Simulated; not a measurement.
# Bands by layer and vacuum level of bilayer YCl

How far below the vacuum do the levels of bilayer YCl lie, and where along the normal do they sit?

Program: an electronic-structure code. Level of theory: DFT, LDA, plane-wave PAW, default files, scalar-relativistic, in the first sound run; inputs show where later runs differ. Results are calculated unless marked as measured.

Report form: the programs' logs are mostly left out.

### 1. Starting point

Symmetry: R-3m, No. 166, trigonal system. The conventional cell has a = 3.752 Å, b = 3.752 Å, c = 27.525 Å, α = 90.00°, β = 90.00°, γ = 120.00°. Y has 3 Cl at 2.75 Å nearest. Cl has 3 Y at 2.75 Å nearest. Farther neighbours and most contacts between anions are not listed.

### 2. The crystal that the slab is cut from

The crystal itself, as given and without relaxation, is the reference for what the surface changes.

The input, input.yaml:

```yaml
crystal:
  lattice:
    - [1.87615, 1.0831957075, 9.175]
    - [-1.87615, 1.0831957075, 9.175]
    - [0.0, -2.1663914151, 9.175]
  atoms:
    - { symbol: "Y", position: [0.78317, 0.78317, 0.78317] }
    - { symbol: "Y", position: [0.21683, 0.21683, 0.21683] }
    - { symbol: Cl, position: [0.6117, 0.6117, 0.6117] }
    - { symbol: Cl, position: [0.3883, 0.3883, 0.3883] }
kpoints:
  mp_grid: { grid: [8, 8, 8] }
scf:
  occupations: { method: fermi_dirac, width: 0.02 }
  n_extra_bands: 12
hamiltonian:
  xc: lda
  pseudopotentials: { kind: paw }
output:
  forces: true
  stress: true
  efg: { contact_densities: true }
  dos:
    projected: true
    de: 0.05
    e_range: [-30, 12]
    nscf_kmesh: { grid: [12, 12, 12] }
```

Started as:

```
$ dft run input.yaml --threads 4 --pin off --max-ram 8192MiB --backend cpu --events-out ev --progress --plain --runs-dir out
```

The job ended after 8.5 s (4 threads of Arm Neoverse V1, shared host; peak memory 0.56 GiB; 32 s of CPU time).

Numbers from this step:

| Property | Result |
| --- | --- |
| free energy | -9585.1359 eV |
| energy at zero smearing | -9585.1264 eV |
| smearing term TS | 0.01897 eV |
| Fermi energy | 7.239 eV |
| symmetry operations | 12 |
| pressure | -2.582 GPa |
| zero of energy | Fermi level |
| share of occupied states in no projected shell | 0.0072 of the occupied states in the window |
| DOS at the Fermi level | 12.90 states/eV/cell |

The spectra weight each projected shell by its atomic cross section (Dirac–Hartree–Slater) and angular factor, for linear light with the analyser at 54.7° from the polarisation. Broadening, on top of any smearing of the DOS itself: a Gaussian of 0.1 eV and a Lorentzian of 0.1 eV plus 0.03 times the binding energy (full widths), Fermi edge at 300 K. Curves are cut 10 eV under the photon energy, above any shell that the free atom's threshold puts out of reach, or at the lower edge of the window: 11.2 eV at 21.2 eV, 24.4 eV at 100 eV, 24.4 eV at 150 eV, 24.4 eV at 1486.7 eV and 24.4 eV at 5414.7 eV. Dipole terms alone, which is rough above 3 keV; no background, satellites or final-state effects.

Share of each shell in the spectrum's area (%), by photon energy:

| shell | 21.2 eV | 100 eV | 150 eV | 1486.7 eV | 5414.7 eV |
| --- | --- | --- | --- | --- | --- |
| Y 5s | 0.1 | 0.6 | 0.6 | 0.8 | 1.6 |
| Y 4p | 0.0 | 24.4 | 29.7 | 69.3 | 76.6 |
| Y 4d | 34.6 | 3.8 | 7.8 | 4.6 | 1.4 |
| Cl 3s | 0.0 | 16.6 | 14.4 | 13.3 | 15.8 |
| Cl 3p | 65.2 | 54.5 | 47.4 | 11.9 | 4.5 |

Cross sections used, in Mb an electron:

| shell | 21.2 eV | 100 eV | 150 eV | 1486.7 eV | 5414.7 eV |
| --- | --- | --- | --- | --- | --- |
| Y 5s | 0.034 | 0.014 | 0.0081 | 2.0e-4 | 1.6e-5 |
| Y 4p | - | 0.062 | 0.051 | 0.0021 | 8.9e-5 |
| Y 4d | 4.2 | 0.028 | 0.040 | 4.0e-4 | 4.7e-6 |
| Cl 3s | - | 0.13 | 0.079 | 0.0012 | 5.8e-5 |
| Cl 3p | 2.7 | 0.15 | 0.088 | 3.8e-4 | 5.6e-6 |

At the Fermi level the DOS is 12.90 states/eV a cell, and on the broadened curves Y 4d holds 84 % of the total there.

### 3. Relaxation

System of this step: YCl. The cell holds 8 atoms: 4 Cl and 4 Y. Cell: a = 3.752 Å, b = 3.752 Å, c = 30.324 Å, α = 90.0°, β = 90.0°, γ = 120.0°. It derives from YCl. How the cell was made: sheets cut from a layered crystal; 2 sheets. Regions: L1, 1 atom (1 Cl); L2, 1 atom (1 Y); L3, 1 atom (1 Y); mid, 2 atoms (2 Cl); rest, 3 atoms (2 Y and 1 Cl). Vacuum lies along c.

The cut or typed positions aren't at rest, and spectra shift with geometry, so the relaxation comes first. A dispersion term is on, which sets the spacing of the sheets. Its parameters are those fitted for PBE, a rough choice beside LDA, which binds strongly by itself.

The input, input.yaml:

```yaml
crystal:
  lattice:
    - [3.7523, 0.0, 0.0]
    - [-1.87615, 3.249587123, 0.0]
    - [0.0, 0.0, 30.324085]
  atoms:
    - { symbol: Cl, position: [0.0, 0.0, 0.752671845] }
    - { symbol: "Y", position: [0.666666667, 0.333333333, 0.696815361] }
    - { symbol: "Y", position: [0.333333333, 0.666666667, 0.605749415] }
    - { symbol: Cl, position: [0.0, 0.0, 0.549892932] }
    - { symbol: Cl, position: [0.333333333, 0.666666667, 0.450107068] }
    - { symbol: "Y", position: [0.0, 0.0, 0.394250585] }
    - { symbol: "Y", position: [0.666666667, 0.333333333, 0.303184639] }
    - { symbol: Cl, position: [0.333333333, 0.666666667, 0.247328155] }
kpoints:
  mp_grid: { grid: [6, 6, 1] }
scf:
  occupations: { method: fermi_dirac, width: 0.02 }
  n_extra_bands: 8
hamiltonian:
  xc: lda
  pseudopotentials: { kind: paw }
  dispersion: d3bj
output:
  forces: true
  write_potential: true
  volumetric_format: []
relax:
  f_tol: 0.03
  max_steps: 45
  cell: { fix: [c, alpha, beta] }
```

Elapsed: 16 s, on 4 threads; peak memory 0.76 GiB.

Relaxation path:

| step | energy less that of the first step (eV) | largest force component (eV/Å) | pressure (GPa) | volume (Å³) |
| --- | --- | --- | --- | --- |
| 1 | 0.0000 | 0.2303 | -2.45 | 369.75 |
| 2 | -0.3847 | 0.2160 | 0.01 | 334.59 |
| 3 | -0.2823 | 0.6893 | -0.05 | 326.68 |
| 4 | -0.4188 | 0.0737 | -0.05 | 331.84 |
| 5 | -0.4216 | 0.0570 | 0.01 | 331.19 |
| 6 | -0.4225 | 0.0059 | -0.01 | 332.17 |
| 7* | -0.4221 | 0.0059 | -0.01 | 332.17 |

Relaxation steps marked * repeat the geometry before them on a plane-wave basis chosen anew for their cell, so energy and pressure can jump there. Relaxation step 3 was tried and not accepted.

The run keeps the 12 symmetry operations that it works with, so distortions that break them were not tested.

| cell as run | before | after | change |
| --- | --- | --- | --- |
| a (Å) | 3.752 | 3.556 | -5.2 % |
| b (Å) | 3.752 | 3.556 | -5.2 % |

The atoms that moved most (Å, along periodic axes as changes of fractional coordinates times the final cell, across vacuum about the mean position):

| atom | dx | dy | dz | length |
| --- | --- | --- | --- | --- |
| Cl4 | 0.000 | 0.000 | -0.191 | 0.191 |
| Cl5 | 0.000 | 0.000 | 0.191 | 0.191 |
| Y3 | 0.000 | 0.000 | -0.144 | 0.144 |
| Y6 | 0.000 | 0.000 | 0.144 | 0.144 |
| Y7 | 0.000 | 0.000 | 0.141 | 0.141 |
| Y2 | 0.000 | 0.000 | -0.141 | 0.141 |
| Cl1 | 0.000 | 0.000 | -0.083 | 0.083 |
| Cl8 | 0.000 | 0.000 | 0.083 | 0.083 |

The relaxed structure:

```cif
data_structure
_symmetry_space_group_name_H-M 'P 1'
_symmetry_Int_Tables_number 1
_cell_length_a 3.5565
_cell_length_b 3.5565
_cell_length_c 30.3241
_cell_angle_alpha 90.000
_cell_angle_beta 90.000
_cell_angle_gamma 120.000
_cell_volume 332.17
loop_
_atom_site_label
_atom_site_type_symbol
_atom_site_fract_x
_atom_site_fract_y
_atom_site_fract_z
_atom_site_occupancy
Cl1 Cl 0.00000 0.00000 0.74994 1
Y2 Y 0.66667 0.33333 0.69215 1
Y3 Y 0.33333 0.66667 0.60101 1
Cl4 Cl 0.00000 0.00000 0.54359 1
Cl5 Cl 0.33333 0.66667 0.45641 1
Y6 Y 0.00000 0.00000 0.39899 1
Y7 Y 0.66667 0.33333 0.30785 1
Cl8 Cl 0.33333 0.66667 0.25006 1
```

This step gave:

* free energy: -19172.4957 eV
* energy at zero smearing: -19172.4916 eV
* smearing term TS: 0.008168 eV
* Fermi energy: 3.077 eV
* pressure: -0.01383 GPa
* work function, upper face: 5.001 eV
* work function, lower face: 5.001 eV

The relaxation ends with a largest force component of 0.0059 eV/Å.

### 4. Bands by layer

This is the main run. States are solved along the surface zone's path and weighed by where they lie along the normal, since photoemission sees the top layers.

The input, input.yaml:

```yaml
crystal:
  lattice:
    - [3.5564792317, 0.0, 0.0]
    - [-1.7782396159, 3.0800013627, 0.0]
    - [0.0, 0.0, 30.324085]
  atoms:
    - { symbol: Cl, position: [0.0, 0.0, 0.7499400271] }
    - { symbol: "Y", position: [0.6666666667, 0.3333333333, 0.6921533141] }
    - { symbol: "Y", position: [0.3333333333, 0.6666666667, 0.6010114019] }
    - { symbol: Cl, position: [0.0, 0.0, 0.5435885796] }
    - { symbol: Cl, position: [0.3333333333, 0.6666666667, 0.4564114204] }
    - { symbol: "Y", position: [0.0, 0.0, 0.3989885981] }
    - { symbol: "Y", position: [0.6666666667, 0.3333333333, 0.3078466859] }
    - { symbol: Cl, position: [0.3333333333, 0.6666666667, 0.2500599729] }
kpoints:
  mp_grid: { grid: [12, 12, 1] }
scf:
  occupations: { method: fermi_dirac, width: 0.02 }
  n_extra_bands: 12
hamiltonian:
  xc: lda
  pseudopotentials: { kind: paw }
output:
  forces: true
  write_potential: true
  volumetric_format: []
  efg: { contact_densities: true }
  dos:
    projected: true
    de: 0.05
    e_range: [-30, 12]
    method: { smearing: { sigma: 0.12, scheme: gaussian } }
  eigenstates:
    kpoints:
      - [0.33333333, 0.33333333, 0.0]
      - [0.31666667, 0.31666667, 0.0]
      - [0.3, 0.3, 0.0]
      - [0.28333333, 0.28333333, 0.0]
      - [0.26666667, 0.26666667, 0.0]
      - [0.25, 0.25, 0.0]
      # [... 40 more points ...]
      - [0.36666667, 0.26666667, 0.0]
      - [0.35, 0.3, 0.0]
    e_range: [-8.0, 6.0]
    unfold:
      supercell_matrix: [[1, 0, 0], [0, 1, 0], [0, 0, 1]]
      layers:
        axis: 3
        edges: [0.118152, 0.353418, 0.396641, 0.603359, 0.646581, 0.881848]
```

The job ended after 17 s (4 threads; peak memory 0.92 GiB).

This step gave:

| Quantity | Value |
| --- | --- |
| free energy | -19170.3212 eV |
| energy at zero smearing | -19170.3127 eV |
| smearing term TS | 0.01702 eV |
| Fermi energy | 3.105 eV |
| share of occupied states in no projected shell | 0.0065 of the occupied states in the window |
| DOS at the Fermi level | 11.69 states/eV/cell |
| work function, upper face | 4.968 eV |
| work function, lower face | 4.968 eV |

A(k,E), total over k along the path and E. Zero: Fermi level.

Ten even steps from '_' (0.1 eV⁻¹) to '@' (9.9 eV⁻¹), each cell a mean:
```
++==--::....::::--====::..::==++++====------------::....::==
++++**####**++++++++++********++**++--..__________....::++++
____....::--==++++**##@@@@@@##++==::________________..--..__
________________..----......::--..::----::..______::::______
______________::--..____________::::..__..::----::..________
::::....::----..__________________..------::............::::
++++++++++--------::::......::::::--------==++**********++++
--------..__________............________..::::::::----------
________::--::..____________________..----::......__________
____________..::----::......::::--::..______________________
____________________....::....______________________________
____________________________________________________________
____________________________________________________________
________________..::--**##**==--::..________________________
........::--++****%%@@%%**##@@%%******++++++++++==--........
****##%%%%**==++**==..........--**++--====++******%%%%##****
++**++====**%%##==::..........::==**##++==----------==++**++
####**++++==::....::----------::....::====--......::--++**##
..::::::................................::==++++++++==::::..
______________________________________________..____________
____________________________________________________________
____________________________________________________________
```
Columns: k along the path (Å⁻¹) from 0 to 2.79; rows upwards: E (eV) from -7.7 to 3.00.

A(k,E), top over k along the path and E. Zero: Fermi level.

Ten even steps from '_' (0.01 eV⁻¹) to '@' (2.83 eV⁻¹), each cell a mean:
```
==----::......::--==--::....--====--==--::::::::::::....::--
==++++******++======++++**++++==++==::..____________..::====
______..::--====++++**######**++--::__________________::..__
________________..::::......::--....::::::..______::::______
______________::::______________::::..__..::::::::..________
::........::::..__________________..::::::::....__........::
==========----::::::..........::::::::------==++++++++++++++
::::::::..__________..........__________....::::::::--::::::
________::::::..____________________..::::::......__________
______________::::::::......::::::::..______________________
____________________..........______________________________
____________________________________________________________
____________________________________________________________
________________..::==**%%##==--....________________________
________..::++++++##%%++==++####++++++++++++++++==::________
++++##@@@@**----++--..________::++--::::----====++%%@@%%**++
####++--==**@@%%++::....____..::==%%@@**==----::::::::==**##
****++++++--......--==++++++====::....++++==::....::==++****
__________________________________________::======--::..____
____________________________________________________________
____________________________________________________________
____________________________________________________________
```
Columns: k along the path (Å⁻¹) from 0 to 2.79; rows upwards: E (eV) from -7.7 to 3.00.

A(k,E), middle over k along the path and E. Zero: Fermi level.

Values in eV⁻¹, 12 rows by 16 columns, each cell a mean:
```
1.61 1.45 1.18 1.00 1.21 1.49 1.31 1.43 1.63 1.28 0.69 0.44 0.42 0.46 0.60 1.42
0.23 0.43 0.74 1.07 1.24 1.65 1.77 1.74 1.26 0.71 0.37 0.12 0.09 0.24 0.64 0.29
0.10 0.10 0.12 0.39 0.55 0.21 0.12 0.14 0.44 0.56 0.51 0.59 0.60 0.47 0.12 0.10
0.89 0.87 0.89 0.68 0.53 0.51 0.48 0.50 0.52 0.57 0.82 0.87 0.81 0.82 0.87 0.90
0.14 0.24 0.29 0.28 0.16 0.13 0.16 0.14 0.13 0.21 0.32 0.40 0.45 0.41 0.26 0.14
0.03 0.04 0.05 0.10 0.27 0.36 0.37 0.37 0.33 0.19 0.07 0.05 0.05 0.05 0.04 0.03
0.05 0.05 0.06 0.07 0.10 0.13 0.17 0.15 0.11 0.09 0.08 0.07 0.07 0.06 0.05 0.05
0.24 0.27 0.39 0.89 1.63 2.72 3.57 3.28 1.98 1.38 1.10 0.92 0.83 0.53 0.27 0.24
2.06 2.65 2.94 2.99 2.99 2.07 1.20 1.52 2.76 2.77 2.66 2.78 2.92 3.22 2.80 2.05
3.49 2.65 2.32 1.90 0.88 0.37 0.31 0.33 0.56 1.50 1.73 1.17 0.80 0.95 2.18 3.47
0.40 0.62 0.52 0.35 0.56 0.83 0.88 0.86 0.72 0.43 0.64 1.26 1.59 1.46 0.95 0.42
0.05 0.05 0.05 0.04 0.04 0.04 0.05 0.05 0.04 0.04 0.05 0.06 0.07 0.07 0.06 0.05
```
Columns: k along the path (Å⁻¹) from 0 to 2.79; rows upwards: E (eV) from -7.7 to 3.00.

Peaks of A(k,E) at the labelled points: for each region the eleven nearest the zero at most, each over 6 % of that point's highest, and the highest may be left out; weight and spread sum the levels within three half widths or 0.3 eV, so near peaks share levels. Peaks of the spectral function, the first 40 of 76 rows:

| point | weight on | E (eV) | A (1/eV) | weight near the peak | rms spread of levels (eV) |
| --- | --- | --- | --- | --- | --- |
| K | total | -5.8 | 4.789 | 3 | 0.126 |
| K | total | -5.48 | 11.61 | 5 | 0.096 |
| K | total | -5.12 | 8.539 | 3 | 0.082 |
| K | total | -4.66 | 7.865 | 4 | 0.123 |
| K | total | -4.44 | 7.555 | 4 | 0.123 |
| K | total | -0.48 | 6.836 | 2 | 0 |
| K | total | 0.06 | 12.97 | 4 | 0.003 |
| K | total | 2.48 | 8.401 | 4 | 0.121 |
| K | total | 2.92 | 7.16 | 3 | 0.14 |
| K | top | -5.44 | 3.416 | 1.016 | 0.029 |
| K | top | -5.12 | 3.53 | 0.995 | 0.021 |
| K | top | -4.68 | 3.367 | 1.002 | 0.016 |
| K | top | -0.48 | 1.707 | 0.499 | 0 |
| K | top | 0.06 | 3.243 | 0.999 | 0.003 |
| K | top | 2.48 | 3.052 | 1.001 | 0.053 |
| K | top | 2.92 | 1.759 | 0.553 | 0.09 |
| K | middle | -5.8 | 3.976 | 2.828 | 0.127 |
| K | middle | -5.54 | 6.837 | 3.853 | 0.187 |
| K | middle | -5.3 | 4.038 | 2.916 | 0.127 |
| K | middle | -4.42 | 6.204 | 1.922 | 0.01 |
| K | middle | -0.48 | 0.961 | 0.272 | 0 |
| K | middle | 0.06 | 2.352 | 0.727 | 0.003 |
| K | middle | 2.3 | 2.276 | 0.698 | 0.053 |
| K | middle | 2.64 | 2.306 | 1.219 | 0.159 |
| K | middle | 2.92 | 2.065 | 1.157 | 0.148 |
| Γ | total | -6.24 | 3.372 | 1 | 0 |
| Γ | total | -5.52 | 6.263 | 2 | 0.024 |
| Γ | total | -4.88 | 3.594 | 1 | 0 |
| Γ | total | -3.78 | 20.23 | 8 | 0.085 |
| Γ | total | -2.04 | 3.658 | 2 | 0.144 |
| Γ | total | -1.76 | 3.653 | 2 | 0.144 |
| Γ | total | -0.5 | 3.822 | 2 | 0.113 |
| Γ | total | -0.28 | 3.835 | 2 | 0.113 |
| Γ | total | 1.86 | 13.8 | 6 | 0.111 |
| Γ | total | 2.44 | 12.38 | 4 | 0.027 |
| Γ | top | -5.52 | 2.89 | 0.95 | 0.024 |
| Γ | top | -3.78 | 6.277 | 2 | 0.015 |
| Γ | top | -2.04 | 0.871 | 0.515 | 0.143 |
| Γ | top | -1.76 | 1.011 | 0.515 | 0.143 |
| Γ | top | -0.5 | 0.996 | 0.491 | 0.112 |

The DOS has structure finer than the step of the table below, so its rows give means over 1 eV, whole bins alone (the curve runs from -24.7 to 2.73 eV). Peaks (eV: height): total -22.4: 47.8, -16.1: 21.8, -4.8: 16.1, -4.4: 16.3; Cl 3p -5.9: 7.53, -4.8: 13.5, -4.4: 14.0; Y 4d -4.4: 1.68, 0.0: 9.83, 1.7: 4.84, 2.5: 9.13; Y 5s -16.2: 0.701, -4.9: 0.773, -1.5: 1.25, -0.2: 1.05; Y 5p* -16.1: 0.574, -4.8: 0.231, 0.0: 0.887, 2.5: 0.514.

* holds the states left over by the projection beside any projected weight of its own. The DOS by E, zero at the Fermi level; means over each step; values in states/eV/cell:

| E (eV) | total | Cl 3p | Y 4d | Y 5s | Y 5p* | Cl 3s | Y 4p |
| --- | --- | --- | --- | --- | --- | --- | --- |
| -24 | 0 | 0 | 0 | 0 | 0 | 0 | 0 |
| -23 | 10.4 | 0.0837 | 0.122 | 0.0836 | 0 | 0.115 | 9.98 |
| -22 | 13.6 | 0.0694 | 0.0741 | 0.0342 | 0 | 0.0365 | 13.4 |
| -21 | 0 | 0 | 0 | 0 | 0 | 0 | 0 |
| -20 | 0 | 0 | 0 | 0 | 0 | 0 | 0 |
| -19 | 0 | 0 | 0 | 0 | 0 | 0 | 0 |
| -18 | 0 | 0 | 0 | 0 | 0 | 0 | 0 |
| -17 | 0.382 | 0.00112 | 0.0119 | 0.0399 | 0.0127 | 0.316 | 0 |
| -16 | 7.62 | 0.0170 | 0.458 | 0.274 | 0.208 | 6.66 | 0 |
| -15 | 0 | 0 | 0 | 0 | 0 | 0 | 0 |
| -14 | 0 | 0 | 0 | 0 | 0 | 0 | 0 |
| -13 | 0 | 0 | 0 | 0 | 0 | 0 | 0 |
| -12 | 0 | 0 | 0 | 0 | 0 | 0 | 0 |
| -11 | 0 | 0 | 0 | 0 | 0 | 0 | 0 |
| -10 | 0 | 0 | 0 | 0 | 0 | 0 | 0 |
| -9 | 0 | 0 | 0 | 0 | 0 | 0 | 0 |
| -8 | 0 | 0 | 0 | 0 | 0 | 0 | 0 |
| -7 | 8.1e-4 | 6.7e-4 | 8.8e-5 | 4.4e-5 | 8.3e-6 | 0 | 0 |
| -6 | 5.26 | 4.41 | 0.570 | 0.206 | 0.0686 | 0.00922 | 0 |
| -5 | 10.6 | 8.78 | 1.03 | 0.471 | 0.145 | 0.131 | 0 |
| -4 | 8.17 | 7.13 | 0.823 | 0.0889 | 0.0885 | 0.0420 | 0 |
| -3 | 0.00149 | 0.00133 | 1.5e-4 | 0 | 1.0e-5 | 0 | 0 |
| -2 | 0.699 | 0.177 | 0.0939 | 0.360 | 0.0514 | 0.0174 | 0 |
| -1 | 3.18 | 0.358 | 1.86 | 0.781 | 0.167 | 0.00931 | 0 |
| 0 | 7.08 | 0.440 | 5.78 | 0.433 | 0.401 | 0.0312 | 0 |
| 1 | 2.39 | 0.0716 | 2.18 | 0.0368 | 0.0887 | 0.0148 | 0 |
| 2 | 6.01 | 0.389 | 5.30 | 0.0458 | 0.255 | 0.0224 | 0 |

(Part 1 of 2 ends here.)

[Logs are printed without paths, hosts, clocks, repeated set-up lines and the standing remarks that a program may print on its own settings, such as how far it seeks lower states.]

[Hosts, paths, dates, database ids (printed as entryN), source tags and the programs' standing remarks are cut or masked in the printed files.]

[Maps of the electrostatic potential energy from the program leave out the sawtooth potential of an applied field or a dipole correction, so their vacuum need not be flat; work functions include it.]
